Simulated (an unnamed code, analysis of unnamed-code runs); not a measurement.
# A hop of Cs in Cs2HgF4 (I4/mmm), charge 0

How high is the barrier when Cs changes place in Cs2HgF4 (I4/mmm)? The case: V_Cs hop (4.1 Å), charge 0, in a cell of 28 host atoms with 1 Cs taken out.

Main program and level: unnamed code; plane-wave PAW DFT, PBEsol; nudged elastic band between two relaxed defect structures.

### 1. The starting structure

The cell holds 27 atoms: 7 Cs, 4 Hg and 16 F. Cell: a = 9.307 Å, b = 9.307 Å, c = 7.859 Å, α = 107.2°, β = 107.2°, γ = 90.0°. It derives from Cs2HgF4 (space group I4/mmm). Nearest the centre at fractional (0.750, 0.750, 0.998): Cs22 at 2.03 Å, F13 at 2.33 Å, F21 at 2.33 Å, F27 at 2.33 Å, F26 at 2.33 Å, Hg3 at 3.29 Å, Hg10 at 3.29 Å, Hg17 at 3.29 Å.

The cell's shortest repeat is 7.9 Å.

### 2. Relaxation of the start point, charge 0

The ends come first: from an unrelaxed start the top is counted from too high an energy, and the barrier comes out too low. Small random displacements break the symmetry of the ideal sites, so that the defect can distort if it gains by it. The cell holds an odd number of electrons, so the run is spin-polarised with the moment held at 1 μB.

Contents of q0_M1.start/input.yaml:

```yaml
crystal:
  lattice:
    - [0.0, -9.3073282, 0.0]
    - [9.3073282, 0.0, 0.0]
    - [-2.32683205, 2.32683205, 7.13660657]
  atoms:
    - { symbol: Cs, position: [0.17911681, 0.17911681, 0.71646722] }
    - { symbol: Cs, position: [0.32088319, 0.32088319, 0.28353278] }
    - { symbol: Hg, position: [0.0, 0.0, 0.0] }
    - { symbol: F, position: [0.07790955, 0.07790955, 0.3116382] }
    - { symbol: F, position: [0.42209045, 0.42209045, 0.6883618] }
    - { symbol: F, position: [0.0, 0.25, 0.0] }
    - { symbol: F, position: [0.25, 0.0, 0.0] }
    - { symbol: Cs, position: [0.17911681, 0.67911681, 0.71646722] }
    - { symbol: Cs, position: [0.32088319, 0.82088319, 0.28353278] }
    - { symbol: Hg, position: [0.0, 0.5, 0.0] }
    - { symbol: F, position: [0.07790955, 0.57790955, 0.3116382] }
    - { symbol: F, position: [0.42209045, 0.92209045, 0.6883618] }
    - { symbol: F, position: [0.0, 0.75, 0.0] }
    - { symbol: F, position: [0.25, 0.5, 0.0] }
    - { symbol: Cs, position: [0.67911681, 0.17911681, 0.71646722] }
    - { symbol: Cs, position: [0.82088319, 0.32088319, 0.28353278] }
    - { symbol: Hg, position: [0.5, 0.0, 0.0] }
    - { symbol: F, position: [0.57790955, 0.07790955, 0.3116382] }
    - { symbol: F, position: [0.92209045, 0.42209045, 0.6883618] }
    - { symbol: F, position: [0.5, 0.25, 0.0] }
    - { symbol: F, position: [0.75, 0.0, 0.0] }
    - { symbol: Cs, position: [0.82088319, 0.82088319, 0.28353278] }
    - { symbol: Hg, position: [0.5, 0.5, 0.0] }
    - { symbol: F, position: [0.57790955, 0.57790955, 0.3116382] }
    - { symbol: F, position: [0.92209045, 0.92209045, 0.6883618] }
    - { symbol: F, position: [0.5, 0.75, 0.0] }
    - { symbol: F, position: [0.75, 0.5, 0.0] }
basis:
  ecutwfc: 420
  xc_grid: 2
hamiltonian:
  xc: pbesol
kpoints:
  mp_grid: { grid: [1, 1, 1], shift: [0.25, 0.25, 0.25] }
magnetization:
  spin_polarized: true
  initial_magnetization: 1
  spin_locking: { lock_magnetization: hard }
scf:
  occupations: { method: fixed }
  max_iter: 100
output:
  forces: true
relax:
  f_tol: 0.02
  max_steps: 70
  random_displacement: { amplitude: 0.03, seed: 3818 }
```

Command:

```console
$ dft run input.yaml --threads 4 --pin off --max-ram 7536MiB --backend cpu --events-out ev --progress --plain --runs-dir out
```

Numbers of over 12 decimals in the logs are rounded to 6 here.

The log of the run:

```text
[... repeated set-up lines and file paths are left out, and long positions are rounded to six places ...]
The last accepted step is kept in <dir> (removed where the run ends without a failure and the disk answers)
Engine: dft, x86_64-unknown-linux-gnu
Pseudopotentials: kind: paw
Pseudopotential: Cs, paw, valence charge 9, recommended cutoff 420 eV (normal), Cs.paw
Pseudopotential: Hg, paw, valence charge 20, recommended cutoff 420 eV (normal), Hg.paw
Pseudopotential: F, paw, valence charge 7, recommended cutoff 420 eV (normal), F.paw
Functional definition: PBEsol
  exchange = pbesol_x
  correlation = pbesol_c
Crystal: 27 atoms, lattice volume = 618.218 Å³
Basis set: ecut = 420 eV, 12065 PW (Γ), exchange–correlation on 128×128×108 points (8 copies of the dense FFT grid, shifted against one another)
Bands: 155, of which v1, the nominal top of the filled ones, is band 128 counted from 1 (127 counted from 0)
Symmetry: 1 space group operations
k-points: 1
Non-local potential: Cs, projectors of the file, l = 0: 3, l = 1: 2, l = 2: 2, l = 3: 2
Non-local potential: Hg, projectors of the file, l = 0: 3, l = 1: 2, l = 2: 2, l = 3: 1
Non-local potential: F, projectors of the file, l = 0: 2, l = 1: 2, l = 2: 1
PAW form: soft (Blöchl's): semilocal exchange-correlation on the pseudo side does not see the compensation charge
PAW frozen core: Cs, regenerated for the run's functional, and the local potential with it (the file was generated under x = pbe(κ = 0.804, μ = 0.219515), c = pbe(β = 0.066725))
PAW frozen core: Hg, regenerated for the run's functional, and the local potential with it (the file was generated under x = pbe(κ = 0.804, μ = 0.219515), c = pbe(β = 0.066725))
PAW frozen core: F, regenerated for the run's functional, and the local potential with it (the file was generated under x = pbe(κ = 0.804, μ = 0.219515), c = pbe(β = 0.066725))
PAW one-centre angular grid: Cs, 194 points (default); XC on 64 Gauss nodes
PAW one-centre angular grid: Hg, 590 points (default); XC on 64 Gauss nodes
PAW one-centre angular grid: F, 110 points (default); XC on 64 Gauss nodes
Initial density: superposition of atomic densities (chi_scale 0.1, normalization cell, long waves kept (reshape's long-wave potential 0.27 eV rms))
Starting moments: Σ|m| = 1 μB on 27 of 27 sites
Initial wavefunctions: pseudopotential atomic-orbital guess
Functional: x = pbesol(κ = 0.804, μ = 0.123457), c = pbesol(β = 0.046)
SCF iter   1: F=—  HF=-106638.414272 eV  |F-HF|=—  |Δ(HF+E_count)|=         —  Δρ=9.64e-2 (↑9.22e-2 ↓9.64e-2)  dr2=2.00e2  dr2_m=2.49e-1  M=1.000 μB ∫|m|=1.063 μB  β_m=0.30  ethr=3.10e-3  ⟨swp⟩=5.5  Hψ=1147  notcnv=0  defer=47
preconditioner: auto → Resta (q_TF=auto, 2.354 Å⁻¹)  ε∞=4.4  [insulator: Δε(μ)=0.193 eV  Ē_g=11.712 eV  n_scr=134 (ndim 8)  ℏωp=21.6 eV  f_vac=0.109  ε∞_Penn≈4.4]
spin=Collinear: Resta preconditioning applied to the charge; magnetization (m = ρ↑ − ρ↓) channel mixes plain (no charge-response kernel on spin).
SCF iter   2: F=—  HF=-106596.650885 eV  |F-HF|=—  |Δ(HF+E_count)|=    4.18e1  Δρ=2.58e-2 (↑2.13e-2 ↓2.58e-2)  dr2=1.75e1  dr2_m=1.61e-1  M=1.000 μB ∫|m|=1.078 μB  β_m=0.33  ethr=3.10e-3  ⟨swp⟩=4.0  Hψ=706  notcnv=0  defer=48
SCF iter   3: F=—  HF=-106593.384665 eV  |F-HF|=—  |Δ(HF+E_count)|=    3.27e0  Δρ=1.79e-2 (↑1.19e-2 ↓1.79e-2)  dr2=6.88e0  dr2_m=1.83e-1  M=1.000 μB ∫|m|=1.106 μB  β_m=0.40  ethr=3.10e-3  ⟨swp⟩=2.5  Hψ=478  notcnv=0  defer=48
SCF iter   4: F=—  HF=-106592.253978 eV  |F-HF|=—  |Δ(HF+E_count)|=    1.13e0  Δρ=1.60e-2 (↑7.52e-3 ↓1.60e-2)  dr2=4.21e0  dr2_m=2.23e-1  M=1.000 μB ∫|m|=1.132 μB  β_m=0.43  ethr=2.70e-3  ⟨swp⟩=2.0  Hψ=437  notcnv=0  defer=49
SCF iter   5: F=—  HF=-106591.796220 eV  |F-HF|=—  |Δ(HF+E_count)|=   4.58e-1  Δρ=1.38e-2 (↑5.66e-3 ↓1.38e-2)  dr2=2.56e0  dr2_m=1.86e-1  M=1.000 μB ∫|m|=1.163 μB  β_m=0.38  ethr=1.65e-3  ⟨swp⟩=3.0  Hψ=423  notcnv=0  defer=50
SCF iter   6: F=—  HF=-106591.516199 eV  |F-HF|=—  |Δ(HF+E_count)|=   2.80e-1  Δρ=1.17e-2 (↑3.11e-3 ↓1.17e-2)  dr2=1.48e0  dr2_m=1.51e-1  M=1.000 μB ∫|m|=1.160 μB  β_m=0.36  ethr=1.01e-3  ⟨swp⟩=2.0  Hψ=347  notcnv=0  defer=50
SCF iter   7: F=—  HF=-106591.439046 eV  |F-HF|=—  |Δ(HF+E_count)|=   7.72e-2  Δρ=1.30e-2 (↑2.12e-3 ↓1.30e-2)  dr2=1.69e0  dr2_m=2.29e-1  M=1.000 μB ∫|m|=1.162 μB  β_m=0.40  ethr=5.80e-4  ⟨swp⟩=2.0  Hψ=268  notcnv=0  defer=51
SCF iter   8: F=—  HF=-106591.448476 eV  |F-HF|=—  |Δ(HF+E_count)|=   9.43e-3  Δρ=1.03e-2 (↑2.93e-3 ↓1.03e-2)  dr2=1.03e0  dr2_m=1.07e-1  M=1.000 μB ∫|m|=1.143 μB  β_m=0.32  ethr=5.80e-4  ⟨swp⟩=2.0  Hψ=269  notcnv=0  defer=50
SCF iter   9: F=—  HF=-106591.426481 eV  |F-HF|=—  |Δ(HF+E_count)|=   2.20e-2  Δρ=1.33e-2 (↑1.58e-3 ↓1.33e-2)  dr2=1.73e0  dr2_m=2.30e-1  M=1.000 μB ∫|m|=1.182 μB  β_m=0.35  ethr=4.03e-4  ⟨swp⟩=1.5  Hψ=344  notcnv=0  defer=51
SCF iter  10: F=—  HF=-106591.375439 eV  |F-HF|=—  |Δ(HF+E_count)|=   5.10e-2  Δρ=5.73e-3 (↑1.03e-3 ↓5.73e-3)  dr2=2.78e-1  dr2_m=4.33e-2  M=1.000 μB ∫|m|=1.130 μB  β_m=0.33  ethr=4.03e-4  ⟨swp⟩=1.5  Hψ=265  notcnv=0  defer=49
SCF iter  11: F=—  HF=-106591.387692 eV  |F-HF|=—  |Δ(HF+E_count)|=   1.23e-2  Δρ=6.20e-3 (↑9.25e-4 ↓6.20e-3)  dr2=4.05e-1  dr2_m=5.76e-2  M=1.000 μB ∫|m|=1.142 μB  β_m=0.32  ethr=1.09e-4  ⟨swp⟩=2.0  Hψ=267  notcnv=0  defer=50
SCF iter  12: F=—  HF=-106591.384298 eV  |F-HF|=—  |Δ(HF+E_count)|=   3.39e-3  Δρ=6.09e-3 (↑6.17e-4 ↓6.09e-3)  dr2=3.87e-1  dr2_m=5.46e-2  M=1.000 μB ∫|m|=1.145 μB  β_m=0.66  ethr=1.09e-4  ⟨swp⟩=1.5  Hψ=265  notcnv=0  defer=49
SCF iter  13: F=—  HF=-106591.414107 eV  |F-HF|=—  |Δ(HF+E_count)|=   2.98e-2  Δρ=1.25e-2 (↑1.01e-3 ↓1.25e-2)  dr2=1.48e0  dr2_m=2.07e-1  M=1.000 μB ∫|m|=1.168 μB  β_m=0.41  ethr=1.09e-4  ⟨swp⟩=2.0  Hψ=307  notcnv=0  defer=51  recentre
SCF iter  14: F=—  HF=-106591.383518 eV  |F-HF|=—  |Δ(HF+E_count)|=   3.06e-2  Δρ=5.15e-3 (↑2.85e-4 ↓5.15e-3)  dr2=2.79e-1  dr2_m=3.83e-2  M=1.000 μB ∫|m|=1.141 μB  β_m=0.35  ethr=1.09e-4  ⟨swp⟩=2.0  Hψ=307  notcnv=0  defer=51
SCF iter  15: F=—  HF=-106591.381640 eV  |F-HF|=—  |Δ(HF+E_count)|=   1.88e-3  Δρ=4.01e-3 (↑1.93e-4 ↓4.01e-3)  dr2=1.43e-1  dr2_m=2.30e-2  M=1.000 μB ∫|m|=1.128 μB  β_m=0.12  ethr=1.09e-4  ⟨swp⟩=1.0  Hψ=264  notcnv=0  defer=46
SCF iter  16: F=—  HF=-106591.382641 eV  |F-HF|=—  |Δ(HF+E_count)|=   1.00e-3  Δρ=5.18e-3 (↑3.78e-4 ↓5.18e-3)  dr2=2.70e-1  dr2_m=3.72e-2  M=1.000 μB ∫|m|=1.139 μB  β_m=0.28  ethr=5.59e-5  ⟨swp⟩=1.0  Hψ=264  notcnv=0  defer=46
[...]
at 3 of the mixer's solves, the last at iteration 29, it left a direction of its history that read negative out of its fit and stepped the other way along it
SCF 1 converged in 44 iterations: F = -106591.381110 eV  dr2 = 1.99e-7
  greatest PAW one-centre occupation: 1.000 electrons in one spin orbital (limit 2), on the Hg atom at site 22 (counted from 0), in its partial waves of l = 0
relax step   1: F+E_penalty+E_count = -106591.38111001 eV  Δ(F+E_penalty+E_count) = +0.000e0 eV  max|allowed force component| = 9.154e-1 eV/Å  Δτ_max = 0.0000 Å  (44 SCF iters, dr2 threshold 1.00e-5 eV, accepted)
[... the SCF cycles and remarks between the steps are left out from here to the last step ...]
relax step   2: F+E_penalty+E_count = -106591.86510614 eV  Δ(F+E_penalty+E_count) = -4.840e-1 eV  max|allowed force component| = 3.209e-1 eV/Å  Δτ_max = 0.1959 Å  (21 SCF iters, dr2 threshold 5.24e-5 eV, accepted)
relax step   3: F+E_penalty+E_count = -106591.90046141 eV  Δ(F+E_penalty+E_count) = -3.536e-2 eV  max|allowed force component| = 3.162e-1 eV/Å  Δτ_max = 0.2000 Å  (18 SCF iters, dr2 threshold 6.44e-6 eV, accepted)
relax step   4: F+E_penalty+E_count = -106591.93309219 eV  Δ(F+E_penalty+E_count) = -3.263e-2 eV  max|allowed force component| = 9.240e-2 eV/Å  Δτ_max = 0.1031 Å  (17 SCF iters, dr2 threshold 1.23e-5 eV, accepted)
relax step   5: F+E_penalty+E_count = -106591.94010071 eV  Δ(F+E_penalty+E_count) = -7.009e-3 eV  max|allowed force component| = 1.872e-2 eV/Å  Δτ_max = 0.0350 Å  (19 SCF iters, dr2 threshold 7.29e-7 eV, accepted)
iter 1 solved again at ethr=2.19e-12 eV; its pass at ethr=3.10e-3 eV (dr2=5.58e-9 eV) is discarded
SCF iter   1: F=—  HF=-106591.940101 eV  |F-HF|=—  |Δ(HF+E_count)|=         —  Δρ=7.44e-7 (↑1.56e-7 ↓7.44e-7)  dr2=5.55e-9  dr2_m=8.57e-10  M=1.000 μB ∫|m|=1.112 μB  β_m=0.30  ethr=2.19e-12  ⟨swp⟩=2.0  Hψ=947  notcnv=0  defer=46
SCF iter   2: F=—  HF=-106591.940101 eV  |F-HF|=—  |Δ(HF+E_count)|=   5.40e-9  Δρ=6.52e-6 (↑2.10e-7 ↓6.52e-6)  dr2=4.66e-7  dr2_m=5.81e-8  M=1.000 μB ∫|m|=1.112 μB  β_m=0.17  ethr=2.18e-12  ⟨swp⟩=2.0  Hψ=569  notcnv=0  recentre
SCF iter   3: F=-106591.940101 eV  HF=-106591.940101 eV  |F-HF|=3.49e-10  |Δ(HF+E_count)|=   5.30e-9  Δρ=3.63e-7 (↑1.38e-7 ↓3.63e-7)  dr2=1.34e-9  dr2_m=2.25e-10  M=1.000 μB ∫|m|=1.112 μB  ethr=2.18e-12  ⟨swp⟩=1.0  Hψ=583  notcnv=0
SCF 6 converged in 3 iterations: F = -106591.940101 eV  dr2 = 1.34e-9
relax step   6: F+E_penalty+E_count = -106591.94010071 eV  Δ(F+E_penalty+E_count) = -3.609e-9 eV  max|allowed force component| = 1.872e-2 eV/Å  Δτ_max = 0.0000 Å  (3 SCF iters, accepted)
NSCF: frozen V_eff on 1 k-points
the band table was solved once a step of the walk had ended and its energy, with any forces and stress, was formed, with the checks that follow a solve (1437 applications of the Hamiltonian). They found nothing against the state; [...]
SCF converged after 3 iterations
Magnetization: 1.0000 μB (128.0000 up, 127.0000 down)
Absolute magnetization: 1.1109 μB (∫|ρ↑−ρ↓|, with the PAW one-centre terms)
Spin contamination: 0.0009 ħ² per cell (⟨S²⟩ above its minimum at these occupations)
Per-site moments (μB) at R_I (Å): [(0.00174813, 1.219064), (0.00177656, 1.195802), (0.069479, 0.887325), [... 24 left out ...]
Free energy (F): -106591.940101 eV
Harris-Foulkes:  -106591.940101 eV  (|F-HF|=3.49e-10)
Internal energy: -106591.940101 eV  (E = F + TS)
E sigma→0 (E₀):  -106591.940101 eV
Fermi energy:    3.560184 (↑ 3.447792, ↓ 3.560184) eV
--- Per-component energies (eV) ---
  E_band       = -3004.767408
  E_kinetic    = 6692.226363
  E_local      = -33015.952925  (includes V_loc(G=0)·N_el)
  E_nonlocal   = 1719.464192
  E_hartree    = 14055.462312
  E_xc         = -3337.988439
  E_vxc        = -3545.760616  (∫ρ·V_xc dr)
  E_paw        = -77179.849836  (= ΣΔE_a)
  E_vpaw       = -2965.706237  (= ΣTr[D̂ρ^β])
  E_aug_tail   = 0.036373  (compensation charges beyond the density's cutoff)
  E_ewald      = -15528.340948
  E_core_change = 3.002808  (= ΣΔE_core)
  E_smearing   = -0.000000  (= −TS)
  E_closure    = 0.000000  (closes the sum)
  Σ components = -106591.940101   (vs F -106591.940101, Δ=0.00e0)
--- Forces (eV/Å), atoms counted from 1 ---
  atom   1  Cs     0.00003645     0.00005976    -0.00471626
  atom   2  Cs    -0.00620803     0.00595150    -0.01871600
  atom   3  Hg     0.00228693     0.00155427     0.00206530
  atom   4  F      0.00050520    -0.00039304     0.01019141
  atom   5  F     -0.00085757    -0.00076812     0.01776621
  atom   6  F     -0.00636550    -0.00053103     0.00723800
  atom   7  F      0.00128495     0.00448969     0.00653303
  atom   8  Cs     0.00119287    -0.00040685    -0.00176143
  atom   9  Cs     0.00081532     0.00715469    -0.00230188
  atom  10  Hg    -0.00013274     0.00309554    -0.00048338
  atom  11  F      0.00014762    -0.00007198     0.00607475
  atom  12  F     -0.00054399     0.00017931    -0.00596396
  atom  13  F      0.00622874    -0.00234596     0.00425624
  atom  14  F      0.00063978    -0.00468221     0.00262235
  atom  15  Cs    -0.00006567    -0.00183609    -0.00119697
  atom  16  Cs    -0.00367685    -0.00146443    -0.00184838
  atom  17  Hg    -0.00111606    -0.00069070    -0.00034581
  atom  18  F     -0.00119228    -0.00047258     0.00476506
  atom  19  F     -0.00121098    -0.00265620    -0.00795956
  atom  20  F      0.00358680    -0.00209812     0.00260194
  atom  21  F      0.00263894    -0.00713192     0.00379653
  atom  22  Cs     0.00270553    -0.00357729     0.00127614
  atom  23  Hg     0.00487640    -0.00189577    -0.01065822
  atom  24  F      0.00081828    -0.00015071    -0.00028831
  atom  25  F     -0.00080424     0.00019363    -0.01176309
  atom  26  F     -0.00807347    -0.00249556    -0.00096025
  atom  27  F      0.00247370     0.01099838    -0.00021871
  max |Σ_I F_I| component: 9.86e-6 eV/Å
--- Band table (eV) ---
  k-point 0 ↑: bands = ["-109.0058", "-108.6985", "-108.6896", "-108.6648", [... 147 left out ...] "12.0439", "12.1143", "12.1817", "12.2618"]
  k-point 0 ↓: bands = ["-108.9300", "-108.6460", "-108.6380", "-108.6172", [... 147 left out ...] "12.0530", "12.1199", "12.1878", "12.2695"]
--- Relaxed structure (6 steps of the walk, 6 accepted, 0 SCFs on fresh bases) ---
  F+E_penalty+E_count = -106591.94010071 eV   max|allowed force component| = 1.872e-2 eV/Å
  atoms:
    - { symbol: Cs, position: [0.176672, 0.176208, 0.715404] }
    - { symbol: Cs, position: [0.325394, 0.324782, 0.284338] }
    - { symbol: Hg, position: [-0.002010, -0.002576, -0.000645] }
    - { symbol: F, position: [0.067377, 0.066981, 0.301436] }
    - { symbol: F, position: [0.406143, 0.405985, 0.688837] }
    - { symbol: F, position: [0.006468, 0.253461, 0.013947] }
    - { symbol: F, position: [0.254009, 0.005821, 0.014064] }
    - { symbol: Cs, position: [0.172759, 0.685969, 0.715222] }
    - { symbol: Cs, position: [0.328650, 0.817259, 0.291670] }
    - { symbol: Hg, position: [-0.002694, 0.500433, -0.004234] }
    - { symbol: F, position: [0.067267, 0.581140, 0.300662] }
    - { symbol: F, position: [0.405858, 0.940330, 0.695904] }
    - { symbol: F, position: [0.020293, 0.751331, 0.009806] }
    - { symbol: F, position: [0.249996, 0.498672, 0.003372] }
    - { symbol: Cs, position: [0.686391, 0.172141, 0.715207] }
    - { symbol: Cs, position: [0.817639, 0.327662, 0.291628] }
    - { symbol: Hg, position: [0.500874, -0.003300, -0.004383] }
    - { symbol: F, position: [0.581654, 0.066956, 0.300791] }
    - { symbol: F, position: [0.940529, 0.405660, 0.696196] }
    - { symbol: F, position: [0.498992, 0.249422, 0.003240] }
    - { symbol: F, position: [0.751773, 0.019607, 0.009719] }
    - { symbol: Cs, position: [0.812906, 0.812448, 0.265218] }
    - { symbol: Hg, position: [0.497383, 0.496760, -0.018922] }
    - { symbol: F, position: [0.576755, 0.575939, 0.274628] }
    - { symbol: F, position: [0.941604, 0.941146, 0.699884] }
    - { symbol: F, position: [0.481508, 0.750010, -0.004099] }
    - { symbol: F, position: [0.750603, 0.480784, -0.004183] }
```

Wall time 51 s (4 threads of Intel Xeon Platinum 8488C (Sapphire Rapids), shared host); peak memory 1.3 GiB; 3.2 min of CPU time.

The steps of the relaxation:

| step | energy less that of the first step (eV) | largest force component (eV/Å) |
| --- | --- | --- |
| 1 | 0.0000 | 0.9154 |
| 2 | -0.4840 | 0.3209 |
| 3 | -0.5194 | 0.3162 |
| 4 | -0.5520 | 0.0924 |
| 5 | -0.5590 | 0.0187 |
| 6 | -0.5590 | 0.0187 |

The atoms that moved most (Å, from the sites as typed, ahead of the random displacement, the mean shift of all atoms taken out):

| atom | dx | dy | dz | length |
| --- | --- | --- | --- | --- |
| F24 | 0.072 | -0.075 | -0.257 | 0.277 |
| F12 | 0.157 | 0.169 | 0.061 | 0.238 |
| F25 | 0.155 | -0.154 | 0.090 | 0.236 |
| F19 | -0.167 | -0.153 | 0.064 | 0.235 |
| F5 | -0.147 | 0.150 | 0.011 | 0.210 |
| F13 | -0.006 | -0.166 | 0.078 | 0.183 |
| F21 | 0.164 | 0.006 | 0.077 | 0.181 |
| F27 | -0.165 | -0.015 | -0.022 | 0.167 |

Final coordinates:

```xyz
27
Lattice="0.0000 -9.3073 0.0000 9.3073 0.0000 0.0000 -2.3268 2.3268 7.1366" Properties=species:S:1:pos:R:3 pbc="T T T"
Cs   -0.0246    0.0203    5.1056
Cs    2.3612   -2.3669    2.0292
Hg   -0.0225    0.0172   -0.0046
F    -0.0780    0.0743    2.1512
F     2.1758   -2.1773    4.9160
F     2.3266   -0.0277    0.0995
F     0.0215   -2.3314    0.1004
Cs    4.7203    0.0563    5.1043
Cs    6.9278   -2.3802    2.0815
Hg    4.6675    0.0152   -0.0302
F     4.7093    0.0735    2.1457
F     7.1327   -2.1582    4.9664
F     6.9701   -0.1661    0.0700
F     4.6335   -2.3189    0.0241
Cs   -0.0620   -4.7243    5.1041
Cs    2.3711   -6.9315    2.0812
Hg   -0.0205   -4.6720   -0.0313
F    -0.0767   -4.7138    2.1466
F     2.1557   -7.1339    4.9685
F     2.3139   -4.6367    0.0231
F     0.1599   -6.9744    0.0694
Cs    6.9446   -6.9489    1.8928
Hg    4.6675   -4.6733   -0.1350
F     4.7214   -4.7290    1.9599
F     7.1310   -7.1353    4.9948
F     6.9901   -4.4911   -0.0293
F     4.4846   -6.9958   -0.0299
```

Neighbours of Cs22 at the end:

| atom | distance (Å) |
| --- | --- |
| F21 | 3.113 |
| F25 | 3.113 |
| F13 | 3.114 |
| F26 | 3.120 |
| F27 | 3.123 |
| F24 | 3.142 |
| F11 | 3.207 |
| F18 | 3.207 |
| F4 | 3.241 |

Read from the output:

```
free energy                                                                                       : -106591.9401 eV
total moment                                                                                      : 1 μB
integral of the absolute spin density                                                             : 1.111 μB
spin contamination                                                                                : 9.36e-4
r.m.s. move of the farther half of the atoms                                                      : 0.1141 Å
largest move from the ideal geometry of this structure, a common shift of the far atoms taken out : 0.3214 Å
```

The relaxation gained 0.559 eV and ended with a largest force component of 0.019 eV/Å.

[end of part 1 of 4]

[Logs are printed without paths, hosts, clocks, repeated set-up lines and the standing remarks that a program may print on its own settings, such as how far it seeks lower states.]

[Hosts, paths, dates, database ids (printed as entryN), source tags and the programs' standing remarks are cut or masked in the printed files.]
